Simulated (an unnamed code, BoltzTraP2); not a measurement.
# Band extrema and thermoelectric coefficients of CaAlSiH, part 2 of 3

Wanted: the gap, valleys, effective masses and constant-relaxation-time transport of CaAlSiH.

unnamed code; DFT LDA, scalar-relativistic, plane waves, PAW.

So far, gap on the ground-state mesh (eV): step 2 (a first look on a coarse mesh) 0.261; step 3 (relaxing cell and atoms, k-mesh 12×12×8, smearing width 0.01 eV) 0.128. The relaxed cell has a = 4.090, c = 4.460 Å (conventional setting).

## Step 4: Tighter thresholds

The runs that follow take small differences, which need a base closer to rest than an ordinary relaxation gives.

Contents of input.yaml:

```yaml
crystal:
  lattice:
    - [4.0896651264, 0.0, 0.0]
    - [-2.0448325632, 3.5417538925, 0.0]
    - [0.0, 0.0, 4.4604125681]
  atoms:
    - { symbol: Ca, position: [0.0, 0.0, 1.007003658] }
    - { symbol: Al, position: [0.6666666667, 0.3333333333, 0.464074673] }
    - { symbol: Si, position: [0.3333333333, 0.6666666667, 0.565910763] }
    - { symbol: H, position: [0.6666666667, 0.3333333333, 0.069710906] }
kpoints:
  mp_grid: { grid: [12, 12, 8] }
hamiltonian:
  xc: lda
scf:
  occupations: { method: gaussian, width: 0.01 }
output:
  forces: true
  stress: true
  eigenvalues: true
relax:
  adjacent_minimum: "off"
  f_tol: 0.001
  max_steps: 60
  cell: { stress_tol: 0.01 }
```

Launch:

```bash
dft run input.yaml --threads 2 --pin off --max-ram 5120MiB --backend cpu --events-out ev --progress --plain --runs-dir out
```

Numbers of over 12 decimals in the logs are rounded to 6 here.

The program printed:

```text
[...]
Crystal: 4 atoms, lattice volume = 64.607 Å³
Basis set: ecut = 420 eV, 1263 PW (Γ)
Bands: 13, of which v1, the nominal top of the filled ones, is band 9 counted from 1 (8 counted from 0)
Symmetry: 6 space group operations
[...]
k-points: 131 of 1152 (time reversal used)
[...]
cell:  # Å, volume = 64.5702 Å³
    - [4.089722, 0, -3.0747498057619785e-19]
    - [-2.044861, 3.541803, 0]
    - [-3.3534903845117036e-19, 0, 4.457735]
  atoms:
    - { symbol: Ca, position: [-3.237185110095778e-17, -1.8500958851871413e-17, 1.007063] }
    - { symbol: Al, position: [0.666667, 0.333333, 0.464156] }
    - { symbol: Si, position: [0.333333, 0.666667, 0.565909] }
    - { symbol: H, position: [0.666667, 0.333333, 0.069572] }
[key lines of the parts left out:]
SCF converged after 5 iterations
Free energy (F): -2911.576568 eV
Fermi energy:    7.673621 eV
P = ⅓ Tr σ = -0.0015 GPa (-0.015 kbar)
```

Wall time 24 s (2 threads of Arm Neoverse V2, shared host); peak memory 0.44 GiB; 48 s of CPU time.

Little changed from the start: no atom moved by 0.005 Å and no cell edge by 0.1 %.

This step gave:

```
pressure                            : -0.001457 GPa
volume per atom                     : 16.14 Å³
gap on the ground-state mesh        : 0.1262 eV
direct gap on the ground-state mesh : 0.9775 eV
```

Between step 3 and this run (other force threshold) the value for the gap on the ground-state mesh moves from 0.128 eV to 0.126 eV.

## Step 5: Band mesh and path

Transport needs the bands over the whole zone. They are solved at fixed density on 18×18×12 points, with empty bands.

Contents of input.yaml:

```yaml
crystal:
  lattice:
    - [4.0897216077, 0.0, 0.0]
    - [-2.0448608039, 3.5418028067, 0.0]
    - [0.0, 0.0, 4.4577350886]
  atoms:
    - { symbol: Ca, position: [0.0, 0.0, 1.0070628392] }
    - { symbol: Al, position: [0.6666666667, 0.3333333333, 0.4641562028] }
    - { symbol: Si, position: [0.3333333333, 0.6666666667, 0.5659085718] }
    - { symbol: H, position: [0.6666666667, 0.3333333333, 0.0695723862] }
kpoints:
  mp_grid: { grid: [12, 12, 8] }
  band_path:
    path:
      - [[0.0, 0.0, 0.0], [0.5, 0.0, 0.0], [0.33333333, 0.33333333, 0.0], [0.0, 0.0, 0.0], [0.0, 0.0, 0.5], [0.5, 0.0, 0.5], [0.33333333, 0.33333333, 0.5], [0.0, 0.0, 0.5]]
      - [[0.5, 0.0, 0.5], [0.5, 0.0, 0.0]]
      - [[0.33333333, 0.33333333, 0.5], [0.33333333, 0.33333333, 0.0]]
    npoints: 8
hamiltonian:
  xc: lda
scf:
  occupations: { method: gaussian, width: 0.01 }
  n_extra_bands: 10
output:
  eigenvalues: true
  boltztrap: { nscf_kmesh: [18, 18, 12] }
checkpoint:
  read: start.run
  write: ck
  compress: false
  write_wavefunctions: false
  write_every: 100000
```

The program printed:

```text
[...]
Crystal: 4 atoms, lattice volume = 64.570 Å³
Basis set: ecut = 420 eV, 1263 PW (Γ)
Bands: 19, of which v1, the nominal top of the filled ones, is band 9 counted from 1 (8 counted from 0)
Symmetry: 6 space group operations
[...]
k-points: 131 of 1152 (time reversal used)
[...]
SCF iter   3: F=-2911.576568 eV  HF=-2911.576568 eV  |F-HF|=8.87e-11  |Δ(HF+E_count)|=  1.73e-10  Δρ=6.66e-7  dr2=1.53e-10  ethr=3.41e-12  ⟨swp⟩=1.0  Hψ=5502  notcnv=0
SCF 1 converged in 3 iterations: F = -2911.576568 eV  dr2 = 1.53e-10
[...]
NSCF: frozen V_eff on 75 k-points
[...]
SCF converged after 3 iterations
Free energy (F): -2911.576568 eV
[...]
Internal energy: -2911.576568 eV  (E = F + TS)
E sigma→0 (E₀):  -2911.576568 eV
Fermi energy:    7.673622 eV
[...]
--- Band table (eV; the first three rows and the last of 131) ---
  k-point 0: bands = [... 5 lower, 3.0152, 5.5948, 6.2532, 6.2532, 8.7850, 9.8840, 9.8840, 10.8751, ... 6 higher]
  k-point 1: bands = [... 5 lower, 2.5750, 5.9817, 6.3198, 6.3198, 8.9418, 9.4820, 9.4820, 11.0198, ... 6 higher]
  k-point 2: bands = [... 5 lower, 1.7367, 6.5002, 6.5002, 6.6888, 8.9824, 8.9824, 9.3572, 10.3755, ... 6 higher]
  k-point 130: bands = [... 5 lower, 1.1237, 2.5921, 3.7457, 5.3938, 8.8507, 11.1120, 11.5304, 11.7119, ... 6 higher]
```

Elapsed: 21 s, on 2 threads; peak memory 0.46 GiB; 42 s of CPU time.

Electronic bands along the path, in eV, zero at the Fermi level of the run; v1 is the highest filled band, c1 the lowest empty one:

| point | v4 | v3 | v2 | v1 | c1 | c2 | c3 | c4 |
| --- | --- | --- | --- | --- | --- | --- | --- | --- |
| Γ | -4.66 | -2.08 | -1.42 | -1.42 | 1.11 | 2.21 | 2.21 | 3.20 |
| halfway | -5.39 | -2.97 | -1.94 | -1.76 | 0.60 | 2.43 | 2.54 | 2.91 |
| M | -7.28 | -3.42 | -2.32 | -1.24 | 0.11 | 1.81 | 2.28 | 2.35 |
| halfway | -7.23 | -4.03 | -2.64 | -1.09 | 0.51 | 1.63 | 2.76 | 3.31 |
| K | -7.35 | -4.67 | -2.66 | -1.02 | 0.33 | 2.18 | 2.73 | 4.26 |
| halfway | -5.61 | -3.10 | -2.52 | -1.61 | 1.58 | 1.78 | 1.84 | 3.20 |
| Γ | -4.66 | -2.08 | -1.42 | -1.42 | 1.11 | 2.21 | 2.21 | 3.20 |
| halfway | -5.94 | -1.17 | -1.17 | -0.98 | 1.31 | 1.31 | 1.68 | 2.70 |
| A | -7.00 | -0.84 | -0.84 | -0.06 | 0.92 | 0.92 | 1.78 | 1.78 |
| halfway | -6.46 | -3.71 | -1.97 | -1.60 | 0.94 | 2.22 | 2.77 | 3.10 |
| L | -6.31 | -5.25 | -2.55 | -2.55 | 0.74 | 2.65 | 3.71 | 4.06 |
| halfway | -6.37 | -5.17 | -3.36 | -2.41 | 1.79 | 2.11 | 3.71 | 4.13 |
| H | -6.55 | -5.08 | -3.93 | -2.28 | 1.18 | 3.44 | 3.86 | 4.04 |
| halfway | -6.32 | -4.01 | -2.63 | -1.76 | 1.77 | 2.45 | 2.66 | 2.90 |
| A | -7.00 | -0.84 | -0.84 | -0.06 | 0.92 | 0.92 | 1.78 | 1.78 |
| jump to L | -6.31 | -5.25 | -2.55 | -2.55 | 0.74 | 2.65 | 3.71 | 4.06 |
| halfway | -6.92 | -4.29 | -2.44 | -1.84 | 0.08 | 2.51 | 2.76 | 3.80 |
| M | -7.28 | -3.42 | -2.32 | -1.24 | 0.11 | 1.81 | 2.28 | 2.35 |
| jump to H | -6.55 | -5.08 | -3.93 | -2.28 | 1.18 | 3.44 | 3.86 | 4.04 |
| halfway | -7.06 | -4.34 | -3.97 | -1.76 | 2.18 | 2.31 | 3.18 | 3.20 |
| K | -7.35 | -4.67 | -2.66 | -1.02 | 0.33 | 2.18 | 2.73 | 4.26 |

On this path the gap is indirect, 0.11 eV, with the valence top at A and the conduction bottom between L and M. The least direct gap is 0.98 eV.

## Step 6: Locating the extrema

An extremum need not lie on a mesh point. Small steps around each candidate give slope and curvature, and a Newton step moves towards the true extremum.

input.yaml, the sections that differ from step 5:

```yaml
kpoints:
  mp_grid: { grid: [12, 12, 8] }
output:
  eigenvalues: true
  eigenstates:
    kpoints:
      - [0.0, 0.444444444, 0.166666667]
      - [0.032075015, 0.428406937, 0.166666667]
      - [0.0, 0.472222222, 0.166666667]
      - [0.0, 0.444444444, 0.201627951]
      - [0.022680461, 0.452746069, 0.166666667]
      - [0.022680461, 0.413462359, 0.166666667]
      - [0.022680461, 0.433104214, 0.191388028]
      - [0.022680461, 0.433104214, 0.141945305]
      - [0.0, 0.464086299, 0.191388028]
      - [0.0, 0.464086299, 0.141945305]
      - [-0.032075015, 0.460481952, 0.166666667]
      - [0.0, 0.416666667, 0.166666667]
      - [0.0, 0.444444444, 0.131705382]
      - [-0.022680461, 0.43614282, 0.166666667]
      - [-0.022680461, 0.47542653, 0.166666667]
      - [-0.022680461, 0.455784675, 0.141945305]
      - [-0.022680461, 0.455784675, 0.191388028]
      - [0.0, 0.424802589, 0.141945305]
      - [0.0, 0.424802589, 0.191388028]
# crystal, hamiltonian, scf, checkpoint: as in step 5
```

The program printed:

```text
[...]
Crystal: 4 atoms, lattice volume = 64.570 Å³
Basis set: ecut = 420 eV, 1263 PW (Γ)
Bands: 19, of which v1, the nominal top of the filled ones, is band 9 counted from 1 (8 counted from 0)
Symmetry: 6 space group operations
[...]
k-points: 131 of 1152 (time reversal used)
[...]
SCF iter   3: F=-2911.576568 eV  HF=-2911.576568 eV  |F-HF|=8.87e-11  |Δ(HF+E_count)|=  1.73e-10  Δρ=6.66e-7  dr2=1.53e-10  ethr=3.41e-12  ⟨swp⟩=1.0  Hψ=5502  notcnv=0
SCF 1 converged in 3 iterations: F = -2911.576568 eV  dr2 = 1.53e-10
[...]
SCF converged after 3 iterations
Free energy (F): -2911.576568 eV
[...]
Internal energy: -2911.576568 eV  (E = F + TS)
E sigma→0 (E₀):  -2911.576568 eV
Fermi energy:    7.673622 eV
[...]
--- Band table (eV; the first three rows and the last of 131) ---
  k-point 0: bands = [... 5 lower, 3.0152, 5.5948, 6.2532, 6.2532, 8.7850, 9.8840, 9.8840, 10.8751, ... 6 higher]
  k-point 1: bands = [... 5 lower, 2.5750, 5.9817, 6.3198, 6.3198, 8.9418, 9.4820, 9.4820, 11.0198, ... 6 higher]
  k-point 2: bands = [... 5 lower, 1.7367, 6.5002, 6.5002, 6.6888, 8.9824, 8.9824, 9.3572, 10.3755, ... 6 higher]
  k-point 130: bands = [... 5 lower, 1.1237, 2.5921, 3.7457, 5.3938, 8.8507, 11.1120, 11.5304, 11.7119, ... 6 higher]
```

Elapsed: 6.7 s, on 2 threads; peak memory 0.44 GiB; 13 s of CPU time.

## Step 7: Search between mesh points

input.yaml, the sections that differ from step 6:

```yaml
output:
  eigenvalues: true
  eigenstates:
    kpoints:
      - [0.0, 0.453153721, 0.211467818]
      - [0.010691672, 0.447807885, 0.211467818]
      - [0.0, 0.46241298, 0.211467818]
      - [0.0, 0.453153721, 0.22312158]
      - [0.007560154, 0.455920929, 0.211467818]
      - [0.007560154, 0.442826359, 0.211467818]
      - [0.007560154, 0.449373644, 0.219708272]
      - [0.007560154, 0.449373644, 0.203227365]
      - [0.0, 0.459701006, 0.219708272]
      - [0.0, 0.459701006, 0.203227365]
      - [-0.010691672, 0.458499557, 0.211467818]
      - [0.0, 0.443894462, 0.211467818]
      - [0.0, 0.453153721, 0.199814057]
      - [-0.007560154, 0.450386513, 0.211467818]
      - [-0.007560154, 0.463481083, 0.211467818]
      - [-0.007560154, 0.456933798, 0.203227365]
      - [-0.007560154, 0.456933798, 0.219708272]
      - [0.0, 0.446606436, 0.203227365]
      - [0.0, 0.446606436, 0.219708272]
# crystal, kpoints, hamiltonian, scf, checkpoint: as in step 6
```

The program printed:

```text
[...]
Crystal: 4 atoms, lattice volume = 64.570 Å³
Basis set: ecut = 420 eV, 1263 PW (Γ)
Bands: 19, of which v1, the nominal top of the filled ones, is band 9 counted from 1 (8 counted from 0)
Symmetry: 6 space group operations
[...]
k-points: 131 of 1152 (time reversal used)
[...]
--- Band table (eV; the first three rows and the last of 131) ---
  k-point 0: bands = [... 5 lower, 3.0152, 5.5948, 6.2532, 6.2532, 8.7850, 9.8840, 9.8840, 10.8751, ... 6 higher]
  k-point 1: bands = [... 5 lower, 2.5750, 5.9817, 6.3198, 6.3198, 8.9418, 9.4820, 9.4820, 11.0198, ... 6 higher]
  k-point 2: bands = [... 5 lower, 1.7367, 6.5002, 6.5002, 6.6888, 8.9824, 8.9824, 9.3572, 10.3755, ... 6 higher]
  k-point 130: bands = [... 5 lower, 1.1237, 2.5921, 3.7457, 5.3938, 8.8507, 11.1120, 11.5304, 11.7119, ... 6 higher]
[key lines of the parts left out:]
SCF converged after 3 iterations
Free energy (F): -2911.576568 eV
Fermi energy:    7.673622 eV
```

Elapsed: 6.7 s, on 2 threads; peak memory 0.44 GiB; 13 s of CPU time.

## Step 8: Effective masses

Central differences along 13 directions give the curvature at each extremum. Two step lengths are used, which the caption names.

input.yaml, the sections that differ from step 7:

```yaml
output:
  eigenvalues: true
  eigenstates:
    kpoints:
      - [0.0, 0.455024758, 0.202554042]
      - [0.005207195, 0.452421161, 0.202554042]
      - [0.0, 0.459534322, 0.202554042]
      - [0.0, 0.455024758, 0.208229807]
      - [0.003682043, 0.45637248, 0.202554042]
      - [0.003682043, 0.449994994, 0.202554042]
      - [0.003682043, 0.453183737, 0.206567414]
      - [0.003682043, 0.453183737, 0.198540671]
      [... 204 more points cut here ...]
# crystal, kpoints, hamiltonian, scf, checkpoint: as in step 7
```

The program printed:

```text
[...]
Crystal: 4 atoms, lattice volume = 64.570 Å³
Basis set: ecut = 420 eV, 1263 PW (Γ)
Bands: 19, of which v1, the nominal top of the filled ones, is band 9 counted from 1 (8 counted from 0)
Symmetry: 6 space group operations
[...]
k-points: 131 of 1152 (time reversal used)
[...]
SCF iter   3: F=-2911.576568 eV  HF=-2911.576568 eV  |F-HF|=8.87e-11  |Δ(HF+E_count)|=  1.73e-10  Δρ=6.66e-7  dr2=1.53e-10  ethr=3.41e-12  ⟨swp⟩=1.0  Hψ=5502  notcnv=0
SCF 1 converged in 3 iterations: F = -2911.576568 eV  dr2 = 1.53e-10
[...]
SCF converged after 3 iterations
Free energy (F): -2911.576568 eV
[...]
Internal energy: -2911.576568 eV  (E = F + TS)
E sigma→0 (E₀):  -2911.576568 eV
Fermi energy:    7.673622 eV
[...]
--- Band table (eV; the first three rows and the last of 131) ---
  k-point 0: bands = [... 5 lower, 3.0152, 5.5948, 6.2532, 6.2532, 8.7850, 9.8840, 9.8840, 10.8751, ... 6 higher]
  k-point 1: bands = [... 5 lower, 2.5750, 5.9817, 6.3198, 6.3198, 8.9418, 9.4820, 9.4820, 11.0198, ... 6 higher]
  k-point 2: bands = [... 5 lower, 1.7367, 6.5002, 6.5002, 6.6888, 8.9824, 8.9824, 9.3572, 10.3755, ... 6 higher]
  k-point 130: bands = [... 5 lower, 1.1237, 2.5921, 3.7457, 5.3938, 8.8507, 11.1120, 11.5304, 11.7119, ... 6 higher]
```

The job ended after 14 s (2 threads; peak memory 0.44 GiB).

This step gave:

```yaml
gap: 0.0614 eV
least_direct_gap_at_the_extrema: 0.9775 eV
```

Principal masses from central differences at 0.008 and 0.03 1/Å; none where several bands meet, where no mass tensor could be fitted or where the gap at the point is too small for a parabola. Band extrema:

```csv
band,point,k1,k2,k3,valleys in the zone,degeneracy,E - E_VBM (eV),direct gap there (eV),m1 (m_e),m2 (m_e),m3 (m_e),DOS mass of one valley (m_e),conductivity mass (m_e),non-parabolicity (1/eV)
conduction,"(0,0.46,0.2)",0,0.455,0.2026,6,1,0.0614,1.536,0.122,0.438,0.527,0.305,0.243,-
conduction,M,0,-0.5,0,3,1,0.1731,1.347,0.231,0.525,4.47,0.816,0.465,-
conduction,K,0.3333,0.3333,0,2,1,0.3876,1.345,0.169,0.664,0.665,0.421,0.336,-
valence,A,0,0,-0.5,1,1,0,0.9775,0.18,0.18,0.359,0.227,0.216,-
```

Cartesian directions of the cell. Directional masses, by row:

```csv
band,point,branch from the edge,offset from the edge (eV),m along 100 (m_e),m along 010 (m_e),m along 001 (m_e),m along 110 (m_e),m along 101 (m_e),m along 011 (m_e),m along 111 (m_e)
conduction,"(0,0.46,0.2)",1,0,0.122,0.508,0.453,0.197,0.193,0.446,0.237
conduction,M,1,0,0.232,0.842,1.11,0.363,0.379,0.524,0.37
conduction,K,1,0,0.664,0.665,0.169,0.664,0.269,0.27,0.336
valence,A,1,0,0.18,0.18,0.359,0.18,0.24,0.24,0.216
```

The refined gap is 0.061 eV, 65 meV under the value on the ground-state mesh, which misses an extremum.

[end of part 2 of 3]

[Launcher and loader lines and one remark on files are left out of these logs.]

[Logs are printed without paths, hosts, clocks, repeated set-up lines and the standing remarks that a program may print on its own settings, such as how far it seeks lower states.]

[Hosts, paths, dates, database ids (printed as entryN), source tags and the programs' standing remarks are cut or masked in the printed files.]
